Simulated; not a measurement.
# TiPd (Pm-3m): from the cell to its phonons, part 2 of 2

How does TiPd (Pm-3m) vibrate, and is this structure a minimum?

DFT PBEsol, scalar-relativistic, plane waves, PAW; PAW set soft_1.

So far. Step 3 (Relaxing to small forces for the phonons): The forces vanish by symmetry and the pressure is 0.000 GPa, within the tolerances set. The cell now holds 15.36 Å³/atom. The relaxed cell has a = 3.132 Å (conventional setting).

### Step 4. Linear response at the zone centre

The zone centre comes first: it holds the modes that light can see, as far as symmetry allows. No field response is asked, since the mesh shows no gap.

input.yaml

```yaml
crystal:
  lattice:
    - [3.1319259469, 0.0, 0.0]
    - [0.0, 3.1319259469, 0.0]
    - [0.0, 0.0, 3.1319259469]
  atoms:
    - { symbol: Ti, position: [0.5, 0.5, 0.5] }
    - { symbol: Pd, position: [0.0, 0.0, 0.0] }
kpoints:
  mp_grid: { grid: [16, 16, 16] }
hamiltonian:
  xc: pbesol
  pseudopotentials: { kind: paw, paw: { folder: soft_1 }, xc_functional: pbe }
scf:
  occupations: { method: methfessel_paxton, width: 0.2 }
output:
  eigenvalues: true
phonons:
  method: dfpt
```

The run is started by

```bash
dft run input.yaml --threads 4 --pin off --max-ram 10240MiB --backend cpu --events-out ev --progress --plain --runs-dir out
```

Numbers of over 12 decimals in the logs are rounded to 6 here.

The program printed:

```text
[...]
Crystal: 2 atoms, lattice volume = 30.721 Å³
Basis set: ecut = 420 eV, 619 PW (Γ), exchange–correlation on 48×48×48 points (8 copies of the dense FFT grid, shifted against one another)
Bands: 19, of which v1, the nominal top of the filled ones, is band 15 counted from 1 (14 counted from 0)
Symmetry: 48 space group operations
k-points: 405 of 4096 (irreducible under 8 space group operations, time reversal used)
[...]
SCF iter   1: F=—  HF=-9396.319339 eV  |F-HF|=—  |Δ(HF+E_count)|=         —  Δρ=6.30e-1  dr2=2.03e2  ethr=3.10e-3  ⟨swp⟩=5.0  Hψ=66407  notcnv=0
automatic band count: the SCF goes on with 23 bands, as 19 were too few: they end inside the smearing window of the response
[...]
SCF iter   2: F=—  HF=-9389.835360 eV  |F-HF|=—  |Δ(HF+E_count)|=    6.48e0  S|Δr|=    0.00e0  Δρ=5.09e-1  dr2=1.36e2  ethr=3.10e-3  ⟨swp⟩=2.0  Hψ=20591  notcnv=0  defer=479
[...]
SCF iter  12: F=-9381.565627 eV  HF=-9381.565627 eV  |F-HF|=0.00e0  |Δ(HF+E_count)|=  5.46e-12  S|Δr|=    0.00e0  Δρ=9.87e-8  dr2=4.40e-12  ethr=1.00e-12  ⟨swp⟩=3.1  Hψ=30485  notcnv=0
SCF 1 converged in 12 iterations: F = -9381.565627 eV  dr2 = 4.40e-12
[...]
DFPT response loops at Γ: preconditioner auto → Kerker (q_TF=auto, 2.718 Å⁻¹) (partly filled bands, converged f_vac=0.000); β = 1.00, the filter's whole step (`scf.mixing.beta` (0.50) is not read by the response loops under this deck's `scf.mixing.preconditioner`; to damp them name `kerker` or `kerker_dos`, under which they read `scf.mixing.beta`, and type it under 1.00, their step now; both keys bind the ground state too); Broyden in place of MSR1
SCF converged after 12 iterations
[...]
Free energy (F): -9381.565627 eV
[...]
Internal energy: -9381.564224 eV  (E = F + TS)
E sigma→0 (E₀):  -9381.565276 eV
Entropy (-TS):   -0.001403 eV (-0.702 meV/atom)
Fermi energy:    17.646558 eV
[...]
--- Band table (eV; the first three rows and the last of 405) ---
  k-point 0: bands = [... 11 lower, 14.4902, 14.4902, 14.4902, 18.1162, 18.1162, 19.9041, 19.9041, 19.9041, ... 4 higher]
  k-point 1: bands = [... 11 lower, 14.4772, 14.4772, 14.5044, 18.0698, 18.1332, 19.7977, 19.7977, 19.8806, ... 4 higher]
  k-point 2: bands = [... 11 lower, 14.4407, 14.4407, 14.5457, 17.9353, 18.1771, 19.5211, 19.5211, 19.8131, ... 4 higher]
  k-point 404: bands = [... 11 lower, 15.7014, 15.7014, 15.8320, 15.8320, 15.8320, 20.1053, 20.1053, 24.6982, ... 4 higher]
--- Phonons (Γ-DFPT): 2 representative perturbations + reference, on 405 of 4096 k-points (Σ response iterations 7) ---
  k mesh reduced under 8 symmetry operations, with k and −k counted as one. Each operation leaves every solved perturbation unchanged. A smaller set is not used because it would not reduce the number of displacements times k-points to solve
  ASR residual: 9.257e-5 → 0.000e0 eV/Å²; symmetrization residual: 5.618e-6 eV/Å²
  ASR residual per site (eV/Å²): 4.75e-7 9.26e-5
  Γ frequencies (cm⁻¹): 0.00 0.00 0.00 175.25 175.25 175.25
  non-analytic LO–TO correction: not included (Born effective charges unavailable; polar crystals: no LO–TO splitting at Γ)
```

Elapsed: 23 s, on 4 threads of Arm Neoverse V1, shared host; peak memory 1 GiB; 84 s of CPU time.

Reading the cycles: dr2 is the Hartree energy of the density residual (eV), the measure of convergence; HF is the Harris–Foulkes estimate of the energy, which meets the free energy F at convergence.

This step gave:

```
sum-rule residual before enforcement                    : 9.26e-5 eV/Å²
point group                                             : m-3m
highest optical mode at the zone centre (no LO-TO term) : 175.2 cm⁻¹
lowest optical zone-centre mode                         : 175.2 cm⁻¹
```

Patterns of degenerate modes are one choice out of their space. The modes at Γ (shares of kinetic energy by element, %):

```tsv
mode	frequency (cm⁻¹)	symmetry	Ti %	Pd %
1	0.0	acoustic	31	69
2	0.0	acoustic	31	69
3	0.0	acoustic	31	69
4	175.2	T1u	69	31
5	175.2	T1u	69	31
6	175.2	T1u	69	31
```

Displacements in mode 4 (175.2 cm⁻¹), the largest set to 1:
```
Ti1  0.00  0.00  1.00
Pd2  0.00  0.00 -0.45
```

Before it was imposed, the acoustic sum rule was missed by 9.3e-5 eV/Å². Small misses are needed for a sound result but don't prove that mesh and cutoff are converged. The lowest optical mode is real, 175 cm⁻¹.

### Step 5. Phonons on a q mesh

Stability and thermal properties need the whole zone. Linear response on a 4×4×4 q mesh gives force constants as far as a supercell of that size would.

Edit input.yaml of step 4 so:

```diff
@@ -19 +19,8 @@
   method: dfpt
+  qmesh: [4, 4, 4]
+  temperatures: { t_max: 1000, t_step: 50 }
+  qpath:
+    path:
+      - [[0.0, 0.0, 0.0], [0.0, 0.5, 0.0], [0.5, 0.5, 0.0], [0.0, 0.0, 0.0], [0.5, 0.5, 0.5], [0.0, 0.5, 0.0]]
+      - [[0.5, 0.5, 0.5], [0.5, 0.5, 0.0]]
+    npoints: 10
```

The program printed:

```text
[...]
Crystal: 2 atoms, lattice volume = 30.721 Å³
Basis set: ecut = 420 eV, 619 PW (Γ), exchange–correlation on 48×48×48 points (8 copies of the dense FFT grid, shifted against one another)
Bands: 19, of which v1, the nominal top of the filled ones, is band 15 counted from 1 (14 counted from 0)
Symmetry: 48 space group operations
k-points: 165 of 4096
[...]
SCF iter   1: F=—  HF=-9396.319330 eV  |F-HF|=—  |Δ(HF+E_count)|=         —  Δρ=6.30e-1  dr2=2.03e2  ethr=3.10e-3  ⟨swp⟩=5.0  Hψ=27094  notcnv=0
[...]
SCF iter  12: F=-9381.565627 eV  HF=-9381.565627 eV  |F-HF|=1.82e-12  |Δ(HF+E_count)|=  1.82e-12  S|Δr|=    0.00e0  Δρ=9.89e-8  dr2=4.42e-12  ethr=1.00e-12  ⟨swp⟩=3.1  Hψ=12396  notcnv=0
SCF 1 converged in 12 iterations: F = -9381.565627 eV  dr2 = 4.42e-12
[...]
SCF iter   1: F=—  HF=-9381.565627 eV  |F-HF|=—  |Δ(HF+E_count)|=         —  Δρ=2.60e-7  dr2=3.15e-11  ethr=9.75e-9  ⟨swp⟩=2.8  Hψ=21142  notcnv=0
eigensolver tolerance schedule: the retry pair's looser diagonalisation over-reported the residual by 92755.55 of it (diagonalisation noise at 0.41 of the residual, at the tolerance the schedule requests for it); recorded, not acted on — ethr = c·dr2/N_el stays at c = 1.0e-1
[...]
SCF iter   2: F=-9381.565627 eV  HF=-9381.565627 eV  |F-HF|=5.46e-12  |Δ(HF+E_count)|=   2.97e-9  S|Δr|=    0.00e0  Δρ=1.13e-7  dr2=4.61e-12  ethr=1.00e-12  ⟨swp⟩=1.7  Hψ=9967  notcnv=0
SCF 2 converged in 2 iterations: F = -9381.565627 eV  dr2 = 4.61e-12
phonons: the bands overlap, so this run is a metal and interpolates without the dipole-dipole term. If the crystal is really an insulator or semiconductor, its LO-TO splitting is missing
NSCF: frozen V_eff on 165 k-points
WARN: eigensolver did not converge in 8 slots of this pass, the one above among them; of largest residual over every band (k=82): 1 band(s) unlocked (lowest unlocked band 22, counted from 0; max residual 6.38e-5 eV among the unlocked bands, 6.38e-5 eV over every band); of lowest unlocked band (k=1): band 22
[...]
DFPT response loops at q = (0, 0, 0) (fractional): preconditioner auto → Kerker (q_TF=auto, 2.718 Å⁻¹) (partly filled bands, converged f_vac=0.000); β = 1.00, the filter's whole step (`scf.mixing.beta` (0.50) is not read by the response loops under this deck's `scf.mixing.preconditioner`; to damp them name `kerker` or `kerker_dos`, under which they read `scf.mixing.beta`, and type it under 1.00, their step now; both keys bind the ground state too); Broyden in place of MSR1
[...]
SCF converged after 12 iterations
[...]
Free energy (F): -9381.565627 eV
[...]
Internal energy: -9381.564224 eV  (E = F + TS)
E sigma→0 (E₀):  -9381.565276 eV
Entropy (-TS):   -0.001403 eV (-0.702 meV/atom)
Fermi energy:    17.646558 eV
[...]
--- Band table (eV; the first three rows and the last of 165) ---
  k-point 0: bands = [... 11 lower, 14.4902, 14.4902, 14.4902, 18.1162, 18.1162, 19.9041, 19.9041, 19.9041, ... 4 higher]
  k-point 1: bands = [... 11 lower, 14.4772, 14.4772, 14.5044, 18.0698, 18.1332, 19.7977, 19.7977, 19.8806, ... 4 higher]
  k-point 2: bands = [... 11 lower, 14.4407, 14.4407, 14.5457, 17.9353, 18.1771, 19.5211, 19.5211, 19.8131, ... 4 higher]
  k-point 164: bands = [... 11 lower, 15.7014, 15.7014, 15.8320, 15.8320, 15.8320, 20.1053, 20.1053, 24.6982, ... 4 higher]
--- Phonons (Γ-DFPT): 2 representative perturbations + reference (Σ response iterations 7) ---
  ASR residual: 1.083e-4 → 0.000e0 eV/Å²; symmetrization residual: 5.378e-7 eV/Å²
  ASR residual per site (eV/Å²): 1.55e-5 1.08e-4
  Γ frequencies (cm⁻¹): 0.00 0.00 0.00 175.25 175.25 175.25
--- Phonons (arbitrary-q DFPT): 10 irreducible q on the 4×4×4 mesh ---
  q = [0.0000, 0.0000, 0.0000] (star 1, of the zone-centre solve; hermiticity 2.88e-7, symmetrization 3.75e-12): -0.00 -0.00 0.00 175.25 175.25 175.25
  q = [0.0000, 0.0000, 0.2500] (star 6, 4 solved perturbations in 4032 linear systems a pass and spin channel, the states on 1296 of 4096 k-point pairs; hermiticity 3.79e-7, symmetrization 7.14e-13): 54.46 54.46 70.66 171.48 171.48 181.88
[...]
q = [0.0000, 0.2500, -0.5000] (star 12, 6 solved perturbations on 1296 of 4096 k-point pairs; hermiticity 2.48e-7, symmetrization 5.58e-14): -65.66 -44.35 72.14 160.16 199.64 245.20
[...]
sum rule: each row above includes the acoustic sum rule's correction from the zone centre's row sums; it moved no ω² by more than (0.53 cm⁻¹)²
  mesh force constants: q→R imaginary residual 4.00e-18; ASR residual 1.083e-4 → 0.000e0 eV/Å²; symmetrization residual 2.442e-15 eV/Å²
  interpolated dispersion: 62 rows × 6 modes
  density of states and harmonic sums: on the 20×20×20 q-mesh, interpolated from the force constants of a 4×4×4 supercell (no non-analytic term)
  largest difference from the sums on the solved wave vectors: F 3.47e-2 eV, S 4.48e-5 and C_V 1.04e-5 eV/K
  zero-point energy: 0.040899 eV/cell   skipped modes (ω ≤ 0): 410, of them read as no rigid motion or as one in doubt: 407 (1.523e0 modes/cell left out, lowest -89.90 cm⁻¹)   left out of the sums: 2.54e-1 of the cell's modes: C_V's classical limit lies that fraction below 3 k_B per atom; for a crystal, a wire or a layer, F and S can be off by more, and a phonons.interpolated_qmesh denser along its periods is the remedy for the sampling
```

Wall time 11 min (4 threads); peak memory 3.7 GiB; 43 min of CPU time.

This step gave:

```yaml
sum_rule_residual_before_enforcement: 1.08e-4 eV/Å²
lowest_frequency_on_the_path: -89.04 cm⁻¹
highest_frequency_on_the_path_or_at_a_solved_wavevector: 245.6 cm⁻¹
lowest_mode_on_the_q_mesh_acoustic_modes_at_gamma_apart: -86.62 cm⁻¹
```

Frequencies (cm⁻¹) solved at each irreducible wavevector; negative means imaginary. Frequencies by wavevector, by row:

```tsv
q in reciprocal lattice units	star	mode 1	mode 2	mode 3	mode 4	mode 5	mode 6
0 0 0	1	0	0	0	175.2	175.2	175.2
0 0 0.25	6	54.5	54.5	70.7	171.5	171.5	181.9
0 0 -0.5	3	78.1	84.5	84.5	166.8	166.8	242.8
0 0.25 0.25	12	-67	23.8	66.8	160.8	189.7	190.4
0 0.25 -0.5	12	-65.7	-44.4	72.1	160.2	199.6	245.2
0 -0.5 -0.5	3	-84.8	-84.8	42.8	158.1	238.3	238.3
0.25 0.25 0.25	8	-86.6	-23.3	-23.3	181.5	181.5	192.2
0.25 0.25 -0.5	12	-74.1	-52.5	64.3	174.9	184.8	237.4
0.25 -0.5 -0.5	6	-45.4	-45.4	45.1	161.1	228.2	228.2
-0.5 -0.5 -0.5	1	50.7	50.7	50.7	210.4	210.4	210.4
```

Interpolated from a 4×4×4 q mesh. Phonon branches along the path, in cm⁻¹:

```tsv
point	branch 1	branch 2	branch 3	branch 4	branch 5	branch 6
Γ	0	0	0	175	175	175
halfway	54	54	71	172	172	182
X	78	84	84	167	167	243
halfway	-66	-44	72	160	200	245
M	-85	-85	43	158	238	238
halfway	-67	24	67	161	190	190
Γ	0	0	0	175	175	175
halfway	-87	-23	-23	182	182	192
R	51	51	51	210	210	210
halfway	-74	-52	64	175	185	237
X	78	84	84	167	167	243
jump to R	51	51	51	210	210	210
halfway	-45	-45	45	161	228	228
M	-85	-85	43	158	238	238
```

The phonon branches as a text plot (rows in cm⁻¹):

```
    239 |      ***********                          ******    ***
    225 |            **  **                      ***       ***
    211 |     *     *     ***               *****         *
    197 |    *             ***          ****     **
    183 |   *     **         ***       **          ****    *
    169 |**********           **********            ******  *
    155 |          *********** *    *                        ****
    141 |
    127 |
    113 |
     99 |
     85 |      ****            *                       ***
     71 |   ****** **     *****     ***              ** **
     57 |  ***    *  **  *    * *             *******  *
     43 |              **      *   *       ***  *         *******
     30 | **                 *  **               *    **   *
     16 |**       **             *       **      *
      2 |                         *
    -12 |                        * *
    -26 |                           *   *                   *
    -40 |                       *    ***    *     *  *       *
    -54 |          *       ** **       *           ** *
    -68 |           **    ****             *       ***        *
    -82 |           ******              ***                    **
         Γ      X      M          Γ            R        X|R     M
```

The phonon density of states has structure finer than the step of the table below, so its rows give means over 20 cm⁻¹, whole bins alone (the curve runs from -92.5 to 248 cm⁻¹). Peaks (cm⁻¹: height): -77.5: 0.0405, 52.5: 0.0398, 167.5: 0.0645.

Tetrahedra on a 20×20×20 mesh, mean over bins of 5 cm-1. Interpolated from a 4×4×4 q mesh. Phonon density of states against wavenumber; means over each step:

```tsv
wavenumber (cm⁻¹)	phonon density of states (1/cm⁻¹/cell)
-80	0.0231
-60	0.0261
-40	0.0177
-20	0.00685
0	0.00523
20	0.00628
40	0.0147
60	0.0348
80	0.0150
100	0
120	0
140	2.3e-4
160	0.0417
180	0.0375
200	0.0239
220	0.0264
```

The partial phonon density of states has structure finer than the step of the table below, so its rows give means over 10 cm⁻¹, whole bins alone (the curve runs from -99.9 to 262 cm⁻¹). Peaks (cm⁻¹: height): Pd -77.1: 0.0313, -52.1: 0.0259, 54.9: 0.0354, 173.3: 0.0084; Ti 166.4: 0.0585, 207.4: 0.0262, 223.3: 0.0313, 234.7: 0.0305.

Phonopy on the run's constants, 19x19x19 mesh, Gaussian sigma 2.6 cm-1. Interpolated from a 4×4×4 q mesh. Partial phonon density of states against wavenumber; means over each step; values in 1/cm⁻¹/cell:

```tsv
wavenumber (cm⁻¹)	Pd	Ti
-90	0.00317	6.8e-4
-80	0.0228	0.00476
-70	0.0255	0.00523
-60	0.0211	0.00406
-50	0.0225	0.00378
-40	0.0156	0.00273
-30	0.00843	0.00136
-20	0.00722	0.00118
-10	0.00436	6.1e-4
0	6.7e-4	7.8e-5
10	0.00217	4.5e-4
20	0.00318	6.9e-4
30	0.00877	0.00136
40	0.0118	0.00148
50	0.0293	0.00180
60	0.0332	0.00171
70	0.0306	0.00120
80	0.0156	2.9e-4
90	6.0e-4	4.7e-6
100	0	0
110	0	0
120	0	0
130	0	0
140	0	2.6e-6
150	7.8e-5	0.00566
160	0.00228	0.0468
170	0.00712	0.0491
180	0.00619	0.0286
190	0.00411	0.0225
200	0.00283	0.0183
210	0.00291	0.0224
220	0.00269	0.0241
230	0.00281	0.0238
240	0.00223	0.0222
250	2.0e-4	0.00292
```

Second derivatives of the energy by pair, one row for each kind of neighbour of each atom listed. Each entry sums the pair over the periodic images of the supercell that the q mesh stands for, and in a polar crystal it holds the long-range dipole part too. Force constants by pair, by row:

```tsv
atom	neighbour	distance (Å)	third of the trace (eV/Å²)	along the pair's line (eV/Å²)
Ti1	itself	0	5.879	–
Ti1	Pd	2.712	-0.3406	-1.938
Ti1	Ti	3.132	-0.3036	-1.145
Ti1	Ti	4.429	-0.0708	-0.1069
Ti1	Pd	5.194	-0.0469	-0.151
Ti1	Ti	5.425	-0.0539	-0.1663
Ti1	Ti	6.264	0.2751	0.7771
Ti1	Pd	6.826	7.00e-4	-0.0179
Ti1	Ti	7.003	0.024	0.0176
Pd2	itself	0	1.679	–
Pd2	Ti	2.712	-0.3406	-1.938
Pd2	Pd	3.132	0.2397	0.2916
Pd2	Pd	4.429	0.0251	0.1335
Pd2	Ti	5.194	-0.0469	-0.151
Pd2	Pd	5.425	-0.0337	-0.0871
Pd2	Pd	6.264	0.1207	0.299
Pd2	Ti	6.826	7.00e-4	-0.0179
Pd2	Pd	7.003	0.0157	0.0348
```

Symmetry leaves 10 wavevectors to solve. The lowest mode among them, the acoustic zeros apart, lies at q = (0.25, 0.25, 0.25) and is imaginary, 86.6i cm⁻¹, so the energy falls along it.

### Step 6. Another isotope, element Pd, natural mass 106.42 amu

An isotope changes the mass and not the force constants, so no new electronic calculation is needed; the shifts show which modes move this element.

The same force constants with the mass of Pd changed from 106.420 to 109.905 u (phonopy, no LO-TO term). Both lists are sorted by frequency; levels can cross, so a row need not hold one and the same mode. Modes under 3 cm⁻¹ are left out. Isotope shifts, by row:

```tsv
q	rank	natural mass (cm⁻¹)	changed mass (cm⁻¹)
0 0 0	4	175.2	174.4
0 0 0	5	175.2	174.4
0 0 0	6	175.2	174.4
0 0 0.25	1	54.46	53.75
0 0 0.25	2	54.46	53.75
0 0 0.25	3	70.66	69.57
0 0 0.25	4	171.5	171
0 0 0.25	5	171.5	171
0 0 0.25	6	181.9	181.8
0 0 -0.5	1	78.08	76.83
0 0 -0.5	2	84.52	83.17
0 0 -0.5	3	84.52	83.17
0 0 -0.5	4	166.8	166.8
0 0 -0.5	5	166.8	166.8
0 0 -0.5	6	242.8	242.8
0 0.25 0.25	1	-67.04	-66.2
0 0.25 0.25	2	23.81	23.46
0 0.25 0.25	3	66.76	65.79
0 0.25 0.25	4	160.8	160.5
0 0.25 0.25	5	189.7	189.4
0 0.25 0.25	6	190.4	189.8
```

A mode of this element alone would shift by -1.60 %. The highest zone-centre frequency without the field goes from 175.2 to 174.4 cm⁻¹ (-0.5 %). The product of the frequency ratios over all optical modes at Γ is 0.985; the product rule, (m/m′)^(3k/2) (M′/M)^(3/2) with k = 1 such atoms and M the mass of the cell, gives 0.985.

### Step 7. Isotope substitution, element Ti, natural mass 47.867 amu

The same for Ti, from 47.87 to 49.94 u.

A mode of this element alone would shift by -2.10 %. The highest zone-centre frequency without the field goes from 175.2 to 172.7 cm⁻¹ (-1.4 %). The product of the frequency ratios over all optical modes at Γ is 0.957; the product rule, (m/m′)^(3k/2) (M′/M)^(3/2) with k = 1 such atoms and M the mass of the cell, gives 0.957.

### Step 8. What came out

| Item | Value |
| --- | --- |
| space group after relaxation (within 0.01 Å) | Pm-3m |
| volume per atom | 15.4 Å³ |
| electronic character | no gap on this mesh |
| highest optical mode at the zone centre (no LO-TO term) | 175 cm⁻¹ |
| lowest optical zone-centre mode | 175 cm⁻¹ |
| lowest mode on the q mesh (acoustic modes at Γ apart) | -86.6 cm⁻¹ |
| highest frequency on the path or at a solved wavevector | 246 cm⁻¹ |
| imaginary modes on the 4×4×4 q mesh | yes |

What this shows: Modes are clearly imaginary (beyond 10i cm⁻¹) at 6 of the 10 irreducible wavevectors, most at q = (0.25, 0.25, 0.25) (86.6i cm⁻¹), so this structure is not a minimum of the energy. The optical modes at Γ form one degenerate level at 175 cm⁻¹. The highest mode in this list at Γ, 175.2 cm⁻¹, has its largest share on Ti (69 % of the kinetic energy). With no gap, or one that is small against the smearing, the frequencies hang on the k mesh and the smearing, most of all near Kohn anomalies. The PAW files were made for PBE and serve the other functionals too. A phonon run warned that its eigensolver left some bands unconverged in a pass. These are harmonic frequencies at zero temperature: anharmonic shifts, linewidths and thermal expansion are left out.

[Logs are printed without paths, hosts, clocks, repeated set-up lines and the standing remarks that a program may print on its own settings, such as how far it seeks lower states.]

[Hosts, paths, dates, database ids (printed as entryN), source tags and the programs' standing remarks are cut or masked in the printed files.]
